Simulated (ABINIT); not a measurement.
# CsSnBr3 (Pm-3m): G0W0 in ABINIT against the wavefunction cutoff in GW, part 2 of 2

How does the gap of CsSnBr3 (Pm-3m) converge in the wavefunction cutoff in GW?

ABINIT 10.8.3; PBE and many-body steps on it, plane waves. Known limits of the many-body steps: not at the basis limit; exchange with frozen shells missing; screening runs away on this mesh; no spin-orbit coupling; coarse k mesh.

So far. Step 2 (Screening, 2×2×2 mesh, 172 bands, screening to 130.6 eV): Local fields lower ε∞ by 21 %. The value itself is an artefact of the mesh, where one narrow direct gap carries too much weight. Step 5 (16 Ha): The gap on the mesh goes from 0.50 eV to 1.00 eV, a correction of +0.49 eV.

## 6. Screening, 2×2×2 mesh, 172 bands, screening to 130.6 eV

This step: RPA screening on PBE, plane waves, norm-conserving pseudopotentials.

The input, run.abi:

```
acell 3*1.0 Angstrom
rprim 
  5.839005610000 0.000000000000 0.000000000000
  0.000000000000 5.839005610000 0.000000000000
  0.000000000000 0.000000000000 5.839005610000
ntypat 3
znucl 55 50 35
natom 5
typat 1 2 3 3 3
xred 
  0.000000000000 0.000000000000 0.000000000000
  0.500000000000 0.500000000000 0.500000000000
  0.500000000000 0.000000000000 0.500000000000
  0.500000000000 0.500000000000 0.000000000000
  0.000000000000 0.500000000000 0.500000000000
pp_dirpath "pseudos"
pseudos "Cs.upf, Sn.upf, Br.upf"
ecut 32
ngkpt 2 2 2
nshiftk 1
shiftk 0 0 0
kptopt 1
chksymbreak 0
istwfk *1
occopt 1
irdwfk 1
optdriver 3
nband 172
ecuteps 4.8
inclvkb 2
awtr 1
symchi 1
ecutwfn 24
indata_prefix "in"
outdata_prefix "out"
tmpdata_prefix "tmp"
```

Launch:

```sh
$ OMP_NUM_THREADS=1 mpirun -n 8 abinit run.abi > log
```

What it wrote:

```text
.Version 10.8.3 of ABINIT. v10.8.2 released Aug 2026.

 Symmetries : space group Pm -3 m (#221); Bravais cP (primitive cubic)
[... echo of the input left out ...]
== DATASET  1 ==================================================================
-   mpi_nproc: 8, omp_nthreads: 1 (-1 if OMP is not activated)

--- !DatasetInfo
iteration_state: {dtset: 1, }
dimensions: {natom: 5, nkpt: 4, mband: 172, nsppol: 1, nspinor: 1, nspden: 1, mpw: 7568, }
cutoff_energies: {ecut:  24.0, pawecutdg:  -1.0, }
[...]
--------------------------------------------------------------------------------
[... chi0 elements left out ...]
 For q-point:  0.000010 0.000020 0.000030
  dielectric constant = 108.3041
  dielectric constant without local fields = 137.1737

  Average fulfillment of the sum rule on Im[epsilon] for q-point    1 :     73.15  [%]
[... wings left out ...]
  q-point number  2        q = ( 0.500000, 0.000000, 0.000000) [r.l.u.]
--------------------------------------------------------------------------------
[... chi0 elements left out ...]
  Average fulfillment of the sum rule on Im[epsilon] for q-point    2 :     80.51  [%]

 [... 2 further q-points ...]
```

Wall time 37 s (8 MPI ranks of Intel Xeon Platinum 8488C (Sapphire Rapids), shared host); peak memory 2.5 GiB.

This step gave:

* ε∞ with local fields, on this mesh, along the program's q direction: 108.3
* the same without local fields: 137.2
* plasma frequency: 17.46 eV
* plane waves in the screening matrix: 691

## 7. 24 Ha

This step: G0W0 on PBE, plane waves, norm-conserving pseudopotentials.

run.abi: that of step 6 with these lines changed.

```diff
@@ -26,8 +26,17 @@
 irdwfk 1
-optdriver 3
+optdriver 4
 nband 172
+gwcalctyp 0
+ecutsigx 24
+symsigma 1
+nkptgw 2
+kptgw 
+  0.5000000000 0.5000000000 0.5000000000
+  0.0000000000 0.0000000000 0.0000000000
+bdgw 
+  19 25
+  20 25
 ecuteps 4.8
-inclvkb 2
-awtr 1
-symchi 1
+irdscr 1
+ppmodel 1
 ecutwfn 24
```

What it wrote:

```text
.Version 10.8.3 of ABINIT. v10.8.2 released Aug 2026.

 Symmetries : space group Pm -3 m (#221); Bravais cP (primitive cubic)
[... echo of the input left out ...]
== DATASET  1 ==================================================================
-   mpi_nproc: 8, omp_nthreads: 1 (-1 if OMP is not activated)

--- !DatasetInfo
iteration_state: {dtset: 1, }
dimensions: {natom: 5, nkpt: 4, mband: 172, nsppol: 1, nspinor: 1, nspden: 1, mpw: 7568, }
cutoff_energies: {ecut:  24.0, pawecutdg:  -1.0, }
[...]
Band     E0 <VxcDFT>   SigX SigC(E0)      Z dSigC/dE  Sig(E)    E-E0       E
[...]
24   6.058  -6.383  -2.748  -3.321   0.826  -0.211  -6.124   0.259   6.317
       25   6.058  -6.383  -2.748  -3.321   0.826  -0.211  -6.124   0.259   6.317

== END DATASET(S) ==============================================================
================================================================================

 -outvars: echo values of variables after computation  --------
           etotal      0.0000000000E+00
            nband         172
             nkpt           4
          spgroup         221
 [... the other variables as echoed above ...]

 Calculation completed.
```

Wall time 34 s (8 MPI ranks); peak memory 2.7 GiB.

This step gave:

- G0W0 gap on the points computed: 0.964 eV
- starting gap on the mesh: 0.5042 eV
- k of the valence top: 0.5, 0.5, 0.5
- k of the conduction bottom: 0.5, 0.5, 0.5
- least direct G0W0 gap on the computed points: 0.964 eV

Against the run before, the gap moves by −0.031 eV.

## 8. Screening, 2×2×2 mesh, 172 bands, screening to 130.6 eV

This step: RPA screening on PBE, plane waves, norm-conserving pseudopotentials.

run.abi: that of step 7 with these lines changed.

```diff
@@ -26,18 +26,8 @@
 irdwfk 1
-optdriver 4
+optdriver 3
 nband 172
-gwcalctyp 0
-ecutsigx 24
-symsigma 1
-nkptgw 2
-kptgw 
-  0.5000000000 0.5000000000 0.5000000000
-  0.0000000000 0.0000000000 0.0000000000
-bdgw 
-  19 25
-  20 25
 ecuteps 4.8
-irdscr 1
-ppmodel 1
-ecutwfn 24
+inclvkb 2
+awtr 1
+symchi 1
 indata_prefix "in"
```

What it wrote:

```text
.Version 10.8.3 of ABINIT. v10.8.2 released Aug 2026.

 Symmetries : space group Pm -3 m (#221); Bravais cP (primitive cubic)
[... echo of the input left out ...]
== DATASET  1 ==================================================================
-   mpi_nproc: 8, omp_nthreads: 1 (-1 if OMP is not activated)

--- !DatasetInfo
iteration_state: {dtset: 1, }
dimensions: {natom: 5, nkpt: 4, mband: 172, nsppol: 1, nspinor: 1, nspden: 1, mpw: 11656, }
cutoff_energies: {ecut:  32.0, pawecutdg:  -1.0, }
[...]
--------------------------------------------------------------------------------
[... chi0 elements left out ...]
 For q-point:  0.000010 0.000020 0.000030
  dielectric constant = 108.3064
  dielectric constant without local fields = 137.1755

  Average fulfillment of the sum rule on Im[epsilon] for q-point    1 :     73.15  [%]
[... wings left out ...]
  q-point number  2        q = ( 0.500000, 0.000000, 0.000000) [r.l.u.]
--------------------------------------------------------------------------------
[... chi0 elements left out ...]
  Average fulfillment of the sum rule on Im[epsilon] for q-point    2 :     80.51  [%]

 [... 2 further q-points ...]
```

Run time: 53 s. Hardware: 8 MPI ranks; peak memory 3.3 GiB.

Numbers from this step:

```yaml
eps_infinity_with_local_fields_on_this_mesh_along_the_program_s_q_direction: 108.3
the_same_without_local_fields: 137.2
plasma_frequency: 17.46 eV
plane_waves_in_the_screening_matrix: 691
```

## 9. 32 Ha

This step: G0W0 on PBE, plane waves, norm-conserving pseudopotentials.

run.abi: that of step 8 with these lines changed.

```diff
@@ -26,8 +26,17 @@
 irdwfk 1
-optdriver 3
+optdriver 4
 nband 172
+gwcalctyp 0
+ecutsigx 32
+symsigma 1
+nkptgw 2
+kptgw 
+  0.5000000000 0.5000000000 0.5000000000
+  0.0000000000 0.0000000000 0.0000000000
+bdgw 
+  19 25
+  20 25
 ecuteps 4.8
-inclvkb 2
-awtr 1
-symchi 1
+irdscr 1
+ppmodel 1
 indata_prefix "in"
```

What it wrote:

```text
.Version 10.8.3 of ABINIT. v10.8.2 released Aug 2026.

 Symmetries : space group Pm -3 m (#221); Bravais cP (primitive cubic)
[... echo of the input left out ...]
== DATASET  1 ==================================================================
-   mpi_nproc: 8, omp_nthreads: 1 (-1 if OMP is not activated)

--- !DatasetInfo
iteration_state: {dtset: 1, }
dimensions: {natom: 5, nkpt: 4, mband: 172, nsppol: 1, nspinor: 1, nspden: 1, mpw: 11656, }
cutoff_energies: {ecut:  32.0, pawecutdg:  -1.0, }
[...]
Band     E0 <VxcDFT>   SigX SigC(E0)      Z dSigC/dE  Sig(E)    E-E0       E
[...]
24   6.058  -6.382  -2.748  -3.321   0.826  -0.211  -6.124   0.259   6.316
       25   6.058  -6.382  -2.748  -3.321   0.826  -0.211  -6.124   0.259   6.316

== END DATASET(S) ==============================================================
================================================================================

 -outvars: echo values of variables after computation  --------
           etotal      0.0000000000E+00
            nband         172
             nkpt           4
          spgroup         221
 [... the other variables as echoed above ...]

 Calculation completed.
```

It took 37 s on 8 MPI ranks; peak memory 3.2 GiB; 4.9 min of CPU time.

Numbers from this step:

```yaml
g0w0_gap_on_the_points_computed: 0.964 eV
starting_gap_on_the_mesh: 0.5042 eV
k_of_the_valence_top: 0.5, 0.5, 0.5
k_of_the_conduction_bottom: 0.5, 0.5, 0.5
least_direct_g0w0_gap_on_the_computed_points: 0.964 eV
```

Against the run before, the gap moves by +0.000 eV.

## 10. The runs together

Times are wall times on 8 MPI ranks of Intel Xeon Platinum 8488C (Sapphire Rapids), shared host, good to a factor of about two. A run's time includes the screening step that it read.

| run | mesh | bands | screening cutoff (eV) | DFT gap (eV) | gap on the mesh (eV) | direct (eV) | ε∞ used | time |
| --- | --- | --- | --- | --- | --- | --- | --- | --- |
| 9.6 Ha | 2×2×2 | 172 | 130.6 | 0.504 | 1.023 | 1.023 | 107.78 | 50 s |
| 16 Ha | 2×2×2 | 172 | 130.6 | 0.504 | 0.995 | 0.995 | 108.27 | 55 s |
| 24 Ha | 2×2×2 | 172 | 130.6 | 0.504 | 0.964 | 0.964 | 108.30 | 71 s |
| 32 Ha | 2×2×2 | 172 | 130.6 | 0.504 | 0.964 | 0.964 | 108.31 | 90 s |

## 11. Summary of results

```yaml
9p6_ha: 1.023 eV
16_ha: 0.995 eV
24_ha: 0.964 eV
32_ha: 0.964 eV
known_limits: not at the basis limit; exchange with frozen shells missing; screening runs away on this mesh; no spin-orbit coupling; coarse k mesh
```

The setting moved: wavefunction cutoff in GW. From 9.6 Ha to 32 Ha the gap moves by −0.06 eV. It holds to 0.03 eV from 24 Ha on. Bands and screening cutoff are coupled, so a series along one setting does not show full convergence. The exchange cutoff follows the wavefunction cutoff here. Bands and cutoff are finite, so the gap is not at the basis limit. The miss can reach some tenths of an eV and take either sign; the mesh is an error of its own. In the G0W0 runs levels were corrected at 2 k points alone, so a gap called «on the mesh» is the least over those, and an edge elsewhere would be missed. The 2×2×2 mesh is coarse for this cell, which bears on the long-range parts of exchange and screening. This is the ideal cubic cell; many perovskites, halides above all, are cubic only on average, and local tilts or off-centring can widen the gap. The norm-conserving file of at least one element keeps a d shell over frozen s and p shells of the same row. Exchange with those shells is missing from the self-energy, an error of 0.3 to 0.9 eV in cases checked, whose sign depends on which edge lies on those atoms. For the PBE start: On this mesh the RPA ε∞ passes 90, more than nearly any semiconductor shows; a coarse mesh does this where one point with a narrow direct gap carries much weight. The screening is then too strong, and the G0W0 gap should not be taken as the material's. The many-body steps are scalar-relativistic: spin-orbit coupling is not in them.

[Paths, hosts, dates, memory and timing lines, banners, echoed tables and standing remarks are left out of the program output.]

[Logs are printed without paths, hosts, clocks, repeated set-up lines and the standing remarks that a program may print on its own settings, such as how far it seeks lower states.]

[Runs of the session that timed out or met a known fault of the program may be left out.]

[Hosts, paths, dates, database ids (printed as entryN), source tags and the programs' standing remarks are cut or masked in the printed files.]

[G0W0 gaps are taken among the corrected bands and points alone; a level outside them can change the order at an edge.]

[Where the unnamed code stands beside ABINIT at settings called matched, ABINIT's density can come from a denser mesh and the files from another edition; pairs whose starting gaps differed by over 0.03 eV were left out, so agreement reads better than it is.]
